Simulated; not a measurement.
## V_C (site 1) in SiC (P6_3mc), charge −1

How does the lattice of SiC (P6_3mc) respond to V_C (site 1) at charge −1, and which states lie at the filling edge? The model is a cell of 108 host atoms with 1 C taken out.

Calculated with an electronic-structure code; plane-wave PAW DFT, r2SCAN and PBEsol; relaxation and single points of a defect supercell at fixed charge in a uniform background.

## 1. Starting point

The cell holds 107 atoms: 54 Si and 53 C. Its edges and angles: a = 9.236 Å, b = 9.236 Å, c = 15.108 Å, α = 90.0°, β = 90.0°, γ = 120.0°. It derives from SiC (space group P6_3mc). Nearest the centre at fractional (0.556, 0.444, 0.542): Si88 at 1.89 Å, Si53 at 1.89 Å, Si100 at 1.89 Å, Si51 at 1.89 Å, C47 at 3.08 Å, C94 at 3.08 Å, C106 at 3.08 Å, C11 at 3.08 Å. The cell carries charge −1.

The host's dielectric constants go in as inputs: (7.09, 7.09, 7.35) for the electrons alone, (10.43, 10.43, 10.95) with the ions, computed on the host (DFPT, PBEsol, on the r2SCAN cell), and a cell off the functional's own equilibrium shifts the ionic part.

The cell's shortest repeat is 9.2 Å.

The total moment is held at 1 μB.

## 2. Geometry, r2SCAN

Random displacements of about 0.05 Å break the site symmetry at the start, so that the relaxation can reach a distorted minimum if there is one. Forces are taken at one point at (¼, ¼, ¼). The cell holds 1 electron more than the neutral one, with a uniform background that keeps it neutral on the whole. The electron count is odd, so at least one spin is unpaired; this run locks the moment at 1 μB.

Contents of qm1_M1.relax/input.yaml:

```yaml
crystal:
  lattice:
    - [3.07866498, 0.0, 0.0]
    - [-1.53933249, 2.66620208, 0.0]
    - [0.0, 0.0, 15.1078644]
  atoms:
    - { symbol: Si, position: [0.33333333, 0.66666667, 0.8329854] }
    - { symbol: Si, position: [0.66666667, 0.33333333, 0.3329854] }
    - { symbol: Si, position: [0.66666667, 0.33333333, 0.66650102] }
    - { symbol: Si, position: [0.33333333, 0.66666667, 0.16650102] }
    - { symbol: Si, position: [0.0, 0.0, 0.49972248] }
    - { symbol: Si, position: [0.0, 0.0, 0.99972248] }
    - { symbol: C, position: [0.0, 0.0, 0.87436694] }
    - { symbol: C, position: [0.0, 0.0, 0.37436694] }
    - { symbol: C, position: [0.33333333, 0.66666667, 0.70799668] }
    - { symbol: C, position: [0.66666667, 0.33333333, 0.20799668] }
    - { symbol: C, position: [0.66666667, 0.33333333, 0.54152848] }
    - { symbol: C, position: [0.33333333, 0.66666667, 0.04152848] }
  supercell: [3, 3, 1]
  defects: [{ vacancy: 58 }]
total_charge: -1
basis:
  ecutwfc: 500
  xc_grid: 2
hamiltonian:
  xc: r2scan
  pseudopotentials: { kind: paw, paw: { folder: soft_1 } }
kpoints:
  mp_grid: { grid: [1, 1, 1], shift: [0.25, 0.25, 0.25] }
magnetization:
  spin_polarized: true
  initial_magnetization: 1
  spin_locking: { lock_magnetization: hard }
scf:
  occupations: { method: fixed }
  max_iter: 60
output:
  forces: true
  charged_corrections:
    epsilon: [7.09, 7.09, 7.35]
    static_epsilon: [10.43, 10.43, 10.95]
relax:
  f_tol: 0.02
  max_steps: 80
  random_displacement: { amplitude: 0.05, seed: 7302 }
checkpoint:
  write: "../qm1_M1.relax.run"
  compress: false
  write_wavefunctions: true
  write_every: 100000
```

Run with:

```console
$ dft run input.yaml --threads 4 --pin off --max-ram 15073MiB --backend cpu --events-out ev --progress --plain --runs-dir out
```

Numbers of over 12 decimals in the logs are rounded to 6 here.

Output:

```text
[... repeated set-up lines and file paths are left out, and long positions are rounded to six places ...]
Warning: This run holds its total moment fixed (magnetization.spin_locking.lock_magnetization: hard) and mixes its density by anderson or broyden (scf.mixing.algorithm, typed or taken by auto). [...]
Engine: dft, aarch64-unknown-linux-gnu
Pseudopotentials: kind: paw
Pseudopotential: Si, paw, valence charge 4, recommended cutoff 500 eV (meta_gga), soft_1/Si.paw
Pseudopotential: C, paw, valence charge 4, recommended cutoff 500 eV (meta_gga), soft_1/C.paw
Functional definition: r2SCAN
  parameter k0 = 0.174
  parameter k1 = 0.065
  parameter a1 = 4.9479
  exchange = r2scan_x(k0 = k0, k1 = k1, a1 = a1)
  correlation = r2scan_c
Crystal: 107 atoms, lattice volume = 1116.095 Å³
Basis set: ecut = 500 eV, 28399 PW (Γ), exchange–correlation on 144×144×240 points (8 copies of the dense FFT grid, shifted against one another)
Bands: 322, of which v1, the nominal top of the filled ones, is band 215 counted from 1 (214 counted from 0)
Symmetry: 1 space group operations
k-points: 1
Non-local potential: Si, projectors of the file, l = 0: 2, l = 1: 2, l = 2: 1
Non-local potential: C, projectors of the file, l = 0: 2, l = 1: 2, l = 2: 1
PAW form: soft (Blöchl's): semilocal exchange-correlation on the pseudo side does not see the compensation charge
PAW frozen core: Si, regenerated for the run's functional (the file was generated under x = pbe(κ = 0.804, μ = 0.219515), c = pbe(β = 0.066725))
PAW frozen core: C, regenerated for the run's functional (the file was generated under x = pbe(κ = 0.804, μ = 0.219515), c = pbe(β = 0.066725))
PAW one-centre angular grid: Si, 302 points (default); XC on 160 Gauss nodes
PAW one-centre angular grid: C, 302 points (default); XC on 219 of its mesh's 2255 points in the sphere
Initial density: superposition of atomic densities (chi_scale 0.1, normalization cell)
Starting moments: Σ|m| = 1 μB on 107 of 107 sites
Initial wavefunctions: pseudopotential atomic-orbital guess
Functional: x = r2scan, c = r2scan; τ floored in thin density (d = 2e-4 eV/Å³)
SCF iter   1: F=—  HF=-47933.979166 eV  |F-HF|=—  |Δ(HF+E_count)|=         —  Δρ=7.10e-2 (↑7.05e-2 ↓7.10e-2)  dr2=2.78e2  dr2_τ=7.33e0  dr2_m=2.51e-2  M=1.000 μB ∫|m|=1.002 μB  β_m=1.20  ethr=3.10e-3  ⟨swp⟩=5.0  Hψ=2210  notcnv=0  defer=206
preconditioner: auto → Resta (q_TF=auto, 2.326 Å⁻¹)  ε∞=3.8  [insulator: Δε(μ)=0.099 eV  Ē_g=13.669 eV  n_scr=244 (ndim 8)  ℏωp=23.0 eV  f_vac=0.000  ε∞_Penn≈3.8]
spin=Collinear: Resta preconditioning applied to the charge; magnetization (m = ρ↑ − ρ↓) channel mixes plain (no charge-response kernel on spin).
SCF iter   2: F=—  HF=-47879.486453 eV  |F-HF|=—  |Δ(HF+E_count)|=    5.45e1  Δρ=4.11e-2 (↑4.11e-2 ↓4.10e-2)  dr2=9.00e1  dr2_τ=3.77e-1  dr2_m=3.55e-3  M=1.000 μB ∫|m|=1.143 μB  β_m=1.20  ethr=3.10e-3  ⟨swp⟩=3.0  Hψ=1106  notcnv=0  defer=209  κ⁻¹=1.0e0(r=1)
SCF iter   3: F=—  HF=-47862.809795 eV  |F-HF|=—  |Δ(HF+E_count)|=    1.67e1  Δρ=1.56e-2 (↑1.56e-2 ↓1.56e-2)  dr2=7.60e0  dr2_τ=3.36e-2  dr2_m=7.86e-4  M=1.000 μB ∫|m|=1.283 μB  β_m=1.20  ethr=3.10e-3  ⟨swp⟩=3.0  Hψ=1105  notcnv=0  defer=208  κ⁻¹=6.1e-2(r=2)
SCF iter   4: F=—  HF=-47863.554816 eV  |F-HF|=—  |Δ(HF+E_count)|=   7.45e-1  Δρ=1.03e-2 (↑1.03e-2 ↓1.03e-2)  dr2=2.69e0  dr2_τ=1.43e-2  dr2_m=1.40e-3  M=1.000 μB ∫|m|=1.343 μB  β_m=1.20  ethr=1.77e-3  ⟨swp⟩=3.0  Hψ=987  notcnv=0  defer=210  κ⁻¹=3.6e-3(r=3)
SCF iter   5: F=—  HF=-47864.112504 eV  |F-HF|=—  |Δ(HF+E_count)|=   5.58e-1  Δρ=1.63e-3 (↑1.38e-3 ↓1.63e-3)  dr2=8.54e-2  dr2_τ=7.89e-4  dr2_m=6.41e-3  M=1.000 μB ∫|m|=1.918 μB  β_m=1.20  ethr=6.28e-4  ⟨swp⟩=4.0  Hψ=881  notcnv=0  defer=209  κ⁻¹=1.2e-4(r=4)
SCF iter   6: F=—  HF=-47864.174700 eV  |F-HF|=—  |Δ(HF+E_count)|=   6.22e-2  Δρ=1.06e-3 (↑9.41e-4 ↓1.06e-3)  dr2=4.78e-2  dr2_τ=1.26e-4  dr2_m=1.46e-3  M=1.000 μB ∫|m|=2.148 μB  β_m=1.20  ethr=1.99e-5  ⟨swp⟩=4.0  Hψ=997  notcnv=0  defer=211  κ⁻¹=6.1e-5(r=5)
SCF iter   7: F=—  HF=-47864.186905 eV  |F-HF|=—  |Δ(HF+E_count)|=   1.22e-2  Δρ=6.95e-4 (↑6.95e-4 ↓6.72e-4)  dr2=1.84e-2  dr2_τ=1.23e-4  dr2_m=1.95e-4  M=1.000 μB ∫|m|=2.215 μB  β_m=1.20  ethr=1.11e-5  ⟨swp⟩=4.0  Hψ=887  notcnv=0  defer=211  κ⁻¹=3.0e-5(r=6)
SCF iter   8: F=—  HF=-47864.190798 eV  |F-HF|=—  |Δ(HF+E_count)|=   3.89e-3  Δρ=2.86e-4 (↑2.79e-4 ↓2.86e-4)  dr2=2.98e-3  dr2_τ=1.16e-5  dr2_m=2.44e-4  M=1.000 μB ∫|m|=2.226 μB  β_m=1.20  ethr=4.29e-6  ⟨swp⟩=3.5  Hψ=892  notcnv=0  defer=211  κ⁻¹=4.3e-6(r=7)
SCF iter   9: F=—  HF=-47864.193131 eV  |F-HF|=—  |Δ(HF+E_count)|=   2.33e-3  Δρ=1.68e-4 (↑1.61e-4 ↓1.68e-4)  dr2=8.00e-4  dr2_τ=4.32e-6  dr2_m=9.29e-5  M=1.000 μB ∫|m|=2.202 μB  β_m=1.20  ethr=6.95e-7  ⟨swp⟩=3.0  Hψ=1083  notcnv=0  defer=211  κ⁻¹=1.5e-6(r=8)
SCF iter  10: F=—  HF=-47864.194662 eV  |F-HF|=—  |Δ(HF+E_count)|=   1.53e-3  Δρ=1.27e-4 (↑1.27e-4 ↓9.35e-5)  dr2=3.26e-4  dr2_τ=1.34e-6  dr2_m=6.41e-5  M=1.000 μB ∫|m|=2.179 μB  β_m=1.20  ethr=1.87e-7  ⟨swp⟩=3.5  Hψ=1138  notcnv=0  defer=211  κ⁻¹=1.1e-6(r=8)
SCF iter  11: F=—  HF=-47864.195733 eV  |F-HF|=—  |Δ(HF+E_count)|=   1.07e-3  Δρ=9.46e-5 (↑9.46e-5 ↓7.91e-5)  dr2=1.90e-4  dr2_τ=7.48e-7  dr2_m=4.33e-5  M=1.000 μB ∫|m|=2.178 μB  β_m=1.20  ethr=7.61e-8  ⟨swp⟩=4.0  Hψ=1156  notcnv=0  defer=211  κ⁻¹=6.5e-6(r=8)
SCF iter  12: F=—  HF=-47864.196668 eV  |F-HF|=—  |Δ(HF+E_count)|=   9.35e-4  Δρ=7.51e-5 (↑7.51e-5 ↓6.88e-5)  dr2=1.23e-4  dr2_τ=5.23e-7  dr2_m=3.18e-5  M=1.000 μB ∫|m|=2.172 μB  β_m=1.20  ethr=4.42e-8  ⟨swp⟩=4.0  Hψ=1201  notcnv=0  defer=211  κ⁻¹=3.1e-6(r=8)
SCF iter  13: F=—  HF=-47864.197889 eV  |F-HF|=—  |Δ(HF+E_count)|=   1.22e-3  Δρ=5.70e-5 (↑5.70e-5 ↓4.65e-5)  dr2=5.23e-5  dr2_τ=2.93e-7  dr2_m=1.83e-5  M=1.000 μB ∫|m|=2.155 μB  β_m=1.20  ethr=2.88e-8  ⟨swp⟩=5.0  Hψ=1503  notcnv=0  defer=211  κ⁻¹=9.5e-5(r=8)
SCF iter  14: F=—  HF=-47864.198454 eV  |F-HF|=—  |Δ(HF+E_count)|=   5.65e-4  Δρ=4.77e-5 (↑4.77e-5 ↓4.24e-5)  dr2=3.51e-5  dr2_τ=2.11e-7  dr2_m=1.43e-5  M=1.000 μB ∫|m|=2.146 μB  β_m=1.20  ethr=1.22e-8  ⟨swp⟩=5.0  Hψ=1498  notcnv=0  defer=211  κ⁻¹=9.3e-5(r=8)
SCF iter  15: F=—  HF=-47864.198842 eV  |F-HF|=—  |Δ(HF+E_count)|=   3.88e-4  Δρ=4.18e-5 (↑4.18e-5 ↓3.97e-5)  dr2=2.40e-5  dr2_τ=1.68e-7  dr2_m=1.27e-5  M=1.000 μB ∫|m|=2.139 μB  β_m=1.20  ethr=8.17e-9  ⟨swp⟩=4.0  Hψ=1288  notcnv=0  defer=211  κ⁻¹=5.8e-5(r=8)
SCF iter  16: F=—  HF=-47864.199129 eV  |F-HF|=—  |Δ(HF+E_count)|=   2.87e-4  Δρ=4.01e-5 (↑4.01e-5 ↓3.91e-5)  dr2=2.42e-5  dr2_τ=1.59e-7  dr2_m=1.19e-5  M=1.000 μB ∫|m|=2.135 μB  β_m=1.20  ethr=5.59e-9  ⟨swp⟩=4.0  Hψ=1311  notcnv=0  defer=211  κ⁻¹=8.2e-4(r=8)
[...]
SCF iter   2: F=—  HF=-47868.141874 eV  |F-HF|=—  |Δ(HF+E_count)|=   9.83e-6  Δρ=3.39e-5 (↑3.35e-5 ↓3.39e-5)  dr2=6.12e-5  dr2_τ=5.86e-8  dr2_m=5.65e-8  M=1.000 μB ∫|m|=1.219 μB  β_m=1.20  ethr=3.05e-8  ⟨swp⟩=2.0  Hψ=945  notcnv=0  defer=204  κ⁻¹=1.0e0(r=1)
SCF iter   3: F=—  HF=-47868.141415 eV  |F-HF|=—  |Δ(HF+E_count)|=   4.59e-4  Δρ=1.63e-5 (↑1.63e-5 ↓1.63e-5)  dr2=1.16e-5  dr2_τ=2.02e-8  dr2_m=9.76e-9  M=1.000 μB ∫|m|=1.219 μB  β_m=1.20  ethr=1.43e-8  ⟨swp⟩=2.0  Hψ=763  notcnv=0  defer=202  κ⁻¹=2.0e-1(r=2)
SCF iter   4: F=—  HF=-47868.141414 eV  |F-HF|=—  |Δ(HF+E_count)|=   9.04e-7  Δρ=6.84e-6 (↑6.84e-6 ↓6.71e-6)  dr2=1.89e-6  dr2_τ=4.66e-9  dr2_m=6.17e-9  M=1.000 μB ∫|m|=1.219 μB  β_m=1.20  ethr=2.70e-9  ⟨swp⟩=2.0  Hψ=769  notcnv=0  defer=202  κ⁻¹=8.9e-3(r=3)
SCF iter   5: F=—  HF=-47868.141414 eV  |F-HF|=—  |Δ(HF+E_count)|=   2.61e-7  Δρ=2.33e-6 (↑2.14e-6 ↓2.33e-6)  dr2=1.62e-7  dr2_τ=7.06e-10  dr2_m=2.98e-9  M=1.000 μB ∫|m|=1.219 μB  β_m=1.20  ethr=4.40e-10  ⟨swp⟩=2.0  Hψ=832  notcnv=0  defer=202  κ⁻¹=5.0e-4(r=4)
SCF iter   6: F=—  HF=-47868.141414 eV  |F-HF|=—  |Δ(HF+E_count)|=   6.37e-8  Δρ=1.11e-6 (↑1.10e-6 ↓1.11e-6)  dr2=4.04e-8  dr2_τ=1.57e-10  dr2_m=4.40e-10  M=1.000 μB ∫|m|=1.219 μB  β_m=1.20  ethr=2.33e-11  ⟨swp⟩=4.5  Hψ=1832  notcnv=0  κ⁻¹=2.4e-4(r=5)
SCF iter   7: F=-47868.141414 eV  HF=-47868.141414 eV  |F-HF|=2.70e-9  |Δ(HF+E_count)|=   1.35e-8  Δρ=4.69e-7 (↑4.47e-7 ↓4.69e-7)  dr2=7.41e-9  dr2_τ=2.93e-11  dr2_m=2.09e-10  M=1.000 μB ∫|m|=1.219 μB  ethr=9.42e-12  ⟨swp⟩=4.0  Hψ=1407  notcnv=0
SCF 16 converged in 7 iterations: F = -47868.141414 eV  dr2 = 7.41e-9
relax step  16: F+E_penalty+E_count = -47868.14141439 eV  Δ(F+E_penalty+E_count) = -9.580e-5 eV  max|allowed force component| = 1.033e-2 eV/Å  Δτ_max = 0.0034 Å  (7 SCF iters, accepted)
NSCF: frozen V_eff on 1 k-points
the band table was solved once a step of the walk had ended and its energy, with any forces and stress, was formed, with the checks that follow a solve (3422 applications of the Hamiltonian). They found nothing against the state; [...]
iter 1 solved again at ethr=1.72e-12 eV; its pass at ethr=3.10e-3 eV (dr2=7.39e-9 eV) is discarded
SCF iter   1: F=—  HF=-47868.141414 eV  |F-HF|=—  |Δ(HF+E_count)|=         —  Δρ=4.68e-7 (↑4.47e-7 ↓4.68e-7)  dr2=7.40e-9  dr2_τ=2.93e-11  dr2_m=2.08e-10  M=1.000 μB ∫|m|=1.219 μB  β_m=1.20  ethr=1.72e-12  ⟨swp⟩=2.0  Hψ=2209  notcnv=0
SCF iter   2: F=-47868.141414 eV  HF=-47868.141414 eV  |F-HF|=1.56e-9  |Δ(HF+E_count)|=   2.84e-9  Δρ=3.30e-7 (↑3.24e-7 ↓3.30e-7)  dr2=3.80e-9  dr2_τ=1.43e-11  dr2_m=2.45e-11  M=1.000 μB ∫|m|=1.219 μB  ethr=1.72e-12  ⟨swp⟩=3.0  Hψ=1095  notcnv=0
SCF 17 converged in 2 iterations: F = -47868.141414 eV  dr2 = 3.80e-9
NSCF: frozen V_eff on 1 k-points
the band table was solved once a step of the walk had ended and its energy, with any forces and stress, was formed, with the checks that follow a solve (2081 applications of the Hamiltonian). They found nothing against the state; [...]
SCF converged after 2 iterations
Stability not checked: this state was not tested for a lower state beside it, because the mixer in use, unlike msr1, does not test its closes by its own steps (another_mixer; see scf.mixing.algorithm and scf.lower_state_search)
Magnetization: 1.0000 μB (215.0000 up, 214.0000 down)
Absolute magnetization: 1.2245 μB (∫|ρ↑−ρ↓|, with the PAW one-centre terms)
Spin contamination: 0.0121 ħ² per cell (⟨S²⟩ above its minimum at these occupations)
Per-site moments (μB) at R_I (Å): [(9.791116193872315e-5, 0.776451), (0.00023375, 0.767988), (-6.495239873246768e-5, 0.774798), [... 104 left out ...]
Free energy (F): -47868.141414 eV
Harris-Foulkes:  -47868.141414 eV  (|F-HF|=1.56e-9)
Internal energy: -47868.141414 eV  (E = F + TS)
E sigma→0 (E₀):  -47868.141414 eV
Fermi energy:    10.812845 (↑ 10.812845, ↓ 10.699302) eV
--- Per-component energies (eV) ---
  E_band       = 1343.034194
  E_kinetic    = 7124.372545
  E_local      = -5146.703939  (includes V_loc(G=0)·N_el)
  E_nonlocal   = 2359.285390
  E_hartree    = 1757.632527
  E_xc         = -5436.558310
  E_vxc        = -6306.130080  (∫ρ·V_xc dr)
  E_paw        = -33372.344137  (= ΣΔE_a)
  E_vpaw       = -496.393806  (= ΣTr[D̂ρ^β])
  E_aug_tail   = 0.000804  (compensation charges beyond the density's cutoff)
  E_vtau       = 293.338228  (kinetic-family band-sum trace: ∫τ·v_τ [+ j·A + Jᵃ·Aᵃ] dr)
  E_ewald      = -15148.385890
  E_core_change = -5.440403  (= ΣΔE_core)
  E_smearing   = -0.000000  (= −TS)
  E_closure    = 0.000000  (closes the sum)
  E_deformation_potential = -17.971700  (in the stress; not in F)
  Σ components = -47868.141414   (vs F -47868.141414, Δ=0.00e0)
--- Forces (eV/Å), atoms counted from 1 ---
  atom   1  Si     0.00107593     0.00016973    -0.00123860
  atom   2  Si    -0.00152009     0.00121756    -0.00016808
  [... 8 atoms left out ...]
  atom  11  C     -0.00133537     0.00046990    -0.00274372
  [... 11 atoms left out ...]
  atom  23  C      0.00056963    -0.00028784    -0.00320810
  [... 23 atoms left out ...]
  atom  47  C      0.00288479     0.00816841    -0.00197909
  [... 3 atoms left out ...]
  atom  51  Si    -0.00224130     0.00035774    -0.00274632
  [... 1 atom left out ...]
  atom  53  Si     0.00549222    -0.00139394     0.00354518
  [... 16 atoms left out ...]
  atom  70  C     -0.00004422     0.00401896    -0.00211021
  [... 17 atoms left out ...]
  atom  88  Si     0.00132448     0.00737361    -0.00660452
  [... 5 atoms left out ...]
  atom  94  C     -0.00480551    -0.00798207    -0.00451028
  [... 5 atoms left out ...]
  atom 100  Si    -0.00089314    -0.01033086     0.00705393
  [... 5 atoms left out ...]
  atom 106  C      0.00015263     0.00276929     0.00022142
  [... 1 atom left out ...]
  max |Σ_I F_I| component: 5.55e-2 eV/Å
--- Charged-cell corrections in eV (Makov–Payne, q = -1.000 e, ε = [10.430, 10.430, 10.950]) ---
  F (periodic)     = -47868.141414  (uncorrected; the corrections below are reported, never added to it)
  E_corr1          = +0.166523  (monopole, q²α_M/2ε̄L, of the cell on which ε is isotropic)
  F Makov-Payne    = -47867.974892  (F + E_corr1; no measured alignment; for a localised charge, not one spread in a band: unchecked)
  no potential alignment in this run, which stands beside a crystal: run the host's input off dft write-host-input, and read the two finished runs by dft place-levels (neither reads a slab, a wire or a sheet, whose cell leaves a vacuum)
--- Band table (eV) ---
  k-point 0 ↑: bands = ["-6.5357", "-6.1970", "-6.0481", "-6.0403", [... 314 left out ...] "18.0037", "18.0227", "18.0536", "18.0748"]
  k-point 0 ↓: bands = ["-6.5310", "-6.1882", "-6.0453", "-6.0339", [... 314 left out ...] "18.0136", "18.0337", "18.0633", "18.0904"]
--- Relaxed structure (16 steps of the walk, 13 accepted, 0 SCFs on fresh bases) ---
  F+E_penalty+E_count = -47868.14141439 eV   max|allowed force component| = 1.033e-2 eV/Å
  atoms:
    - { symbol: Si, position: [0.112789, 0.221919, 0.832174] }
    - { symbol: Si, position: [0.218697, 0.110068, 0.331825] }
    [... 8 atoms left out ...]
    - { symbol: C, position: [0.215807, 0.103568, 0.541074] }
    [... 11 atoms left out ...]
    - { symbol: C, position: [0.228732, 0.441551, 0.540150] }
    [... 23 atoms left out ...]
    - { symbol: C, position: [0.551495, 0.113394, 0.542181] }
    [... 3 atoms left out ...]
    - { symbol: Si, position: [0.568259, 0.448641, 0.663985] }
    [... 1 atom left out ...]
    - { symbol: Si, position: [0.342159, 0.320503, 0.494846] }
    [... 16 atoms left out ...]
    - { symbol: C, position: [0.557003, 0.777687, 0.541152] }
    [... 17 atoms left out ...]
    - { symbol: Si, position: [0.631331, 0.346056, 0.504896] }
    [... 5 atoms left out ...]
    - { symbol: C, position: [0.880540, 0.445373, 0.542091] }
    [... 5 atoms left out ...]
    - { symbol: Si, position: [0.673095, 0.663693, 0.502378] }
    [... 5 atoms left out ...]
    - { symbol: C, position: [0.894310, 0.783429, 0.542135] }
    [... 1 atom left out ...]
```

Wall time 18 min (4 threads of Arm Neoverse V2, shared host); peak memory 5.2 GiB; 70 min of CPU time.

Step by step:

```csv
step,energy less that of the first step (eV),largest force component (eV/Å)
1,0.0000,2.2158
2,-2.8815,1.1554
3,-3.7520,0.3227
4,-3.7941,0.1241
5,-3.8267,0.4733
6,-3.8716,0.4585
7,-3.8229,0.6670
8,-3.9136,0.1707
9,-3.8170,0.8009
10,-3.9264,0.0846
11,-3.9320,0.1402
12,-3.9371,0.0732
13,-3.8782,0.2950
14,-3.9387,0.0528
15,-3.9393,0.0225
16,-3.9394,0.0103
```

Relaxation steps 7, 9, 13 were tried and not accepted.

The atoms that moved most (Å, from the sites as typed, ahead of the random displacement, the mean shift of all atoms taken out):

```csv
atom,dx,dy,dz,length
Si88,-0.383,0.100,0.080,0.404
Si53,0.143,-0.104,-0.072,0.191
Si51,0.100,0.032,-0.036,0.111
Si100,0.075,-0.026,0.042,0.089
C23,0.075,-0.025,-0.019,0.082
C56,-0.048,-0.018,-0.063,0.081
C94,-0.080,0.006,0.010,0.080
C92,0.059,0.028,0.045,0.079
```

The largest force component ends at 0.0103 eV/Å, within the tolerance of 0.02 eV/Å. The energy fell by 3.94 eV, counted from the randomly displaced start.

The atoms nearest to the centre after the run:

```csv
atom,distance (Å)
Si88,1.503
Si100,1.852
Si51,1.853
Si53,1.854
C94,2.997
C23,3.005
C91,3.026
C57,3.038
C47,3.039
C70,3.071
C45,3.078
```

Among the atoms that came to bonding distance: Si53–Si88 2.57 Å (from 3.08).

(Continued in part 2 of 2.)

[Logs are printed without paths, hosts, clocks, repeated set-up lines and the standing remarks that a program may print on its own settings, such as how far it seeks lower states.]

[Hosts, paths, dates, database ids (printed as entryN), source tags and the programs' standing remarks are cut or masked in the printed files.]

[A defect's name tells the site on which it was built; relaxed atoms can leave that site.]

[For some hosts the program warned that the k-mesh of the response run may be too coarse for force constants and the static dielectric constant; such warnings are not shown here.]
